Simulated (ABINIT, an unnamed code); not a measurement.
# SrCl2 (Fm-3m): G0W0 on several meshes in ABINIT, part 2 of 2

Aim: the GW shift of SrCl2 (Fm-3m) against the k mesh.

ABINIT 10.8.3.22 (patched build); PBE and many-body steps on it, plane waves. Known limits of the many-body steps: not at the basis limit; no spin-orbit coupling; coarse k mesh.

So far. Step 4 (2×2×2): The gap on the mesh goes from 5.34 eV to 7.26 eV, a correction of +1.92 eV. Step 5 (Empty states on the mesh, 4×4×4 mesh, 74 bands): On this mesh the gap is 5.343 eV.

## (6) Screening, 4×4×4 mesh, 68 bands, screening to 114.3 eV

This step: RPA screening on PBE, plane waves, norm-conserving pseudopotentials.

Input file run.abi:

```
acell 3*1.0 Angstrom
rprim 
  -0.000000000000 3.488350000000 3.488350000000
  3.488350000000 -0.000000000000 3.488350000000
  3.488350000000 3.488350000000 -0.000000000000
ntypat 2
znucl 38 17
natom 3
typat 1 2 2
xred 
  0.000000000000 0.000000000000 0.000000000000
  0.250000000000 0.250000000000 0.250000000000
  0.750000000000 0.750000000000 0.750000000000
pp_dirpath "pseudos"
pseudos "Sr.upf, Cl.upf"
ecut 28
ngkpt 4 4 4
nshiftk 1
shiftk 0 0 0
kptopt 1
chksymbreak 0
istwfk *1
occopt 1
irdwfk 1
optdriver 3
nband 68
ecuteps 4.2
inclvkb 2
awtr 1
symchi 1
indata_prefix "in"
outdata_prefix "out"
tmpdata_prefix "tmp"
```

Run with:

```bash
$ abinit run.abi > log
```

Numbers of over 12 decimals in the logs are rounded to 6 here.

What it wrote:

```text
.Version 10.8.3.22 of ABINIT. v10.8.2 released Aug 2026.

 Symmetries : space group Fm -3 m (#225); Bravais cF (face-center cubic)
[... echo of the input left out ...]
== DATASET  1 ==================================================================
-   mpi_nproc: 1, omp_nthreads: -1 (-1 if OMP is not activated)

--- !DatasetInfo
iteration_state: {dtset: 1, }
dimensions: {natom: 3, nkpt: 8, mband: 68, nsppol: 1, nspinor: 1, nspden: 1, mpw: 4088, }
cutoff_energies: {ecut:  28.0, pawecutdg:  -1.0, }
electrons: {nelect:   2.40000000E+01, charge:   0.00000000E+00, occopt:   1.00000000E+00, tsmear:   1.00000000E-02, }

 SCREENING: Calculation of the susceptibility and dielectric matrices

 Based on a program developped by R.W. Godby, V. Olevano, G. Onida, and L. Reining.
 Incorporated in ABINIT by V. Olevano, G.-M. Rignanese, and M. Torrent.
.Using double precision arithmetic ; gwpc =  8

[... cell and pseudopotentials left out ...]
--------------------------------------------------------------------------------

 ==== K-mesh for the wavefunctions ====
 Number of points in the irreducible wedge :     8
[... list of points left out ...]
 Together with 48 symmetry operations and time-reversal symmetry
 yields    64 points in the full Brillouin Zone.

 ==== Q-mesh for the screening function ====
 Number of points in the irreducible wedge :     8
[... list of points left out ...]
 Together with 48 symmetry operations and time-reversal symmetry
 yields    64 points in the full Brillouin Zone.

 setmesh: FFT mesh size selected  =    32x   32x   32
          total number of points  =        32768

 vcoul_init : cutoff-mode = AUXILIARY_FUNCTION
 q-points for optical limit:   1
     1)      0.000010    0.000020    0.000030

- screening: taking advantage of time-reversal symmetry
- Maximum band index for partially occupied states nbvw = 12
- Remaining bands to be divided among processors   nbcw = 56
- Number of bands treated by each node ~56

 Number of electrons calculated from density =   24.0000; Expected =   24.0000
 average of density, n =  0.041891
 r_s =    1.7862
 omega_plasma =   19.7432 [eV]

 calculating chi0 at frequencies [eV] :
  1    0.000000E+00    0.000000E+00
  2    0.000000E+00    1.974321E+01

--------------------------------------------------------------------------------
  q-point number  1        q = ( 0.000000, 0.000000, 0.000000) [r.l.u.]
--------------------------------------------------------------------------------
[... chi0 elements left out ...]
 For q-point:  0.000010 0.000020 0.000030
  dielectric constant =   2.7225
  dielectric constant without local fields =   3.2207

  Average fulfillment of the sum rule on Im[epsilon] for q-point    1 :     60.54  [%]
[... wings left out ...]
  q-point number  2        q = ( 0.250000, 0.000000, 0.000000) [r.l.u.]
--------------------------------------------------------------------------------
[... chi0 elements left out ...]
  Average fulfillment of the sum rule on Im[epsilon] for q-point    2 :     75.35  [%]

 [... 6 further q-points ...]
```

Numbers from this step:

```yaml
eps_infinity_with_local_fields_on_this_mesh_along_the_program_s_q_direction: 2.723
the_same_without_local_fields: 3.221
plasma_frequency: 19.74 eV
plane_waves_in_the_screening_matrix: 259
```

## (7) 4×4×4

This step: G0W0 on PBE, plane waves, norm-conserving pseudopotentials.

run.abi: that of step 6 with these lines changed.

```diff
@@ -24,8 +24,17 @@
 irdwfk 1
-optdriver 3
+optdriver 4
 nband 68
+gwcalctyp 0
+ecutsigx 28
+symsigma 1
+nkptgw 2
+kptgw 
+  0.5000000000 0.5000000000 0.0000000000
+  0.0000000000 0.0000000000 0.0000000000
+bdgw 
+  10 14
+  10 15
 ecuteps 4.2
-inclvkb 2
-awtr 1
-symchi 1
+irdscr 1
+ppmodel 1
 indata_prefix "in"
```

Run with:

```bash
$ abinit run.abi > log
```

What it wrote:

```text
.Version 10.8.3.22 of ABINIT. v10.8.2 released Aug 2026.

 Symmetries : space group Fm -3 m (#225); Bravais cF (face-center cubic)
[... echo of the input left out ...]
== DATASET  1 ==================================================================
-   mpi_nproc: 1, omp_nthreads: -1 (-1 if OMP is not activated)

--- !DatasetInfo
iteration_state: {dtset: 1, }
dimensions: {natom: 3, nkpt: 8, mband: 68, nsppol: 1, nspinor: 1, nspden: 1, mpw: 4088, }
cutoff_energies: {ecut:  28.0, pawecutdg:  -1.0, }
electrons: {nelect:   2.40000000E+01, charge:   0.00000000E+00, occopt:   1.00000000E+00, tsmear:   1.00000000E-02, }

 SIGMA: Calculation of the GW corrections

 Based on a program developped by R.W. Godby, V. Olevano, G. Onida, and L. Reining.
 Incorporated in ABINIT by V. Olevano, G.-M. Rignanese, and M. Torrent.
.Using double precision arithmetic ; gwpc =  8

[... cell and pseudopotentials left out ...]
--------------------------------------------------------------------------------

 ==== K-mesh for the wavefunctions ====
 Number of points in the irreducible wedge :     8
[... list of points left out ...]
 Together with 48 symmetry operations and time-reversal symmetry
 yields    64 points in the full Brillouin Zone.

 ==== Q-mesh for screening function ====
 Number of points in the irreducible wedge :     8
[... list of points left out ...]
 Together with 48 symmetry operations and time-reversal symmetry
 yields    64 points in the full Brillouin Zone.

 vcoul_init : cutoff-mode = AUXILIARY_FUNCTION
 q-points for optical limit:   1
     1)      0.000010    0.000020    0.000030
 setmesh: FFT mesh size selected  =    45x   45x   45
          total number of points  =        91125

 Number of electrons calculated from density =   24.0000; Expected =   24.0000
[...]
number of omega for Sigma on real axis              0
 max omega for Sigma on real axis  [eV]           0.00
 zcut for avoiding poles [eV]                     0.10

 EPSILON^-1 parameters (SCR file):
 dimension of the eps^-1 matrix on file            259
 dimension of the eps^-1 matrix used               259
 number of plane-waves for wavefunctions          4015
 number of bands                                    68
 number of q-points in IBZ                           8
 number of frequencies                               2
 number of real frequencies                          1
 number of imag frequencies                          1

 matrix elements of self-energy operator (all in [eV])

 Perturbative Calculation

--- !SelfEnergy_ee
iteration_state: {dtset: 1, }
kpoint     : [   0.500,    0.500,    0.000, ]
spin       : 1
KS_gap     :    5.512
QP_gap     :    8.033
Delta_QP_KS:    2.521
data: !SigmaeeData |
     Band     E0 <VxcDFT>   SigX SigC(E0)      Z dSigC/dE  Sig(E)    E-E0       E
       10   1.271 -14.387 -18.676   2.604   0.808  -0.238 -15.747  -1.360  -0.089
       11   1.271 -14.387 -18.676   2.604   0.808  -0.238 -15.747  -1.360  -0.089
       12   1.668 -14.801 -19.029   2.596   0.808  -0.238 -16.119  -1.318   0.350
[...]
--- !SelfEnergy_ee
iteration_state: {dtset: 1, }
kpoint     : [   0.000,    0.000,    0.000, ]
spin       : 1
KS_gap     :    5.677
QP_gap     :    7.832
Delta_QP_KS:    2.155
data: !SigmaeeData |
     Band     E0 <VxcDFT>   SigX SigC(E0)      Z dSigC/dE  Sig(E)    E-E0       E
[...]
14   7.776  -9.737  -4.790  -3.037   0.857  -0.167  -8.100   1.637   9.412
       15   7.776  -9.737  -4.790  -3.037   0.857  -0.167  -8.100   1.637   9.412

== END DATASET(S) ==============================================================
================================================================================

 -outvars: echo values of variables after computation  --------
           etotal      0.0000000000E+00
            nband          68
             nkpt           8
          spgroup         225
 [... the other variables as echoed above ...]

 Calculation completed.
```

This step gave:

```
G0W0 gap on the points computed              : 7.436 eV
starting gap on the mesh                     : 5.343 eV
k of the valence top                         : 0.5, 0.5, 0
k of the conduction bottom                   : 0, 0, 0
Z at the valence top                         : 0.808
Z at the conduction bottom                   : 0.862
least direct G0W0 gap on the computed points : 7.833 eV
```

Against G0W0 in ABINIT (2×2×2 mesh, 68 bands, screening to 114.3 eV, Godby-Needs plasmon pole), the gap moves by +0.175 eV.

## (8) The runs together

| run | mesh | bands | screening cutoff (eV) | DFT gap (eV) | gap on the mesh (eV) | direct (eV) | ε∞ used |
| --- | --- | --- | --- | --- | --- | --- | --- |
| 2×2×2 | 2×2×2 | 68 | 114.3 | 5.343 | 7.261 | 7.663 | 2.86 |
| 4×4×4 | 4×4×4 | 68 | 114.3 | 5.343 | 7.436 | 7.833 | 2.72 |

## (9) Results

| Quantity | Value |
| --- | --- |
| 2×2×2 | 7.261 eV |
| 4×4×4 | 7.436 eV |
| known limits | not at the basis limit; no spin-orbit coupling; coarse k mesh |

4×4×4: +0.175 eV against 2×2×2. Bands and cutoff are finite, so the gap is not at the basis limit. The miss can reach some tenths of an eV and take either sign; the mesh is an error of its own. In the G0W0 runs levels were corrected at 2 k points alone, so a gap called «on the mesh» is the least over those, and an edge elsewhere would be missed. The 2×2×2 mesh is coarse for this cell, which bears on the long-range parts of exchange and screening. The many-body steps are scalar-relativistic: spin-orbit coupling is not in them.

[Paths, hosts, dates, memory and timing lines, banners, echoed tables and standing remarks are left out of the program output.]

[Logs are printed without paths, hosts, clocks, repeated set-up lines and the standing remarks that a program may print on its own settings, such as how far it seeks lower states.]

[Runs of the session that timed out or met a known fault of the program may be left out.]

[Hosts, paths, dates, database ids (printed as entryN), source tags and the programs' standing remarks are cut or masked in the printed files.]

[G0W0 gaps are taken among the corrected bands and points alone; a level outside them can change the order at an edge.]

[Where the unnamed code stands beside ABINIT at settings called matched, ABINIT's density can come from a denser mesh and the files from another edition; pairs whose starting gaps differed by over 0.03 eV were left out, so agreement reads better than it is.]
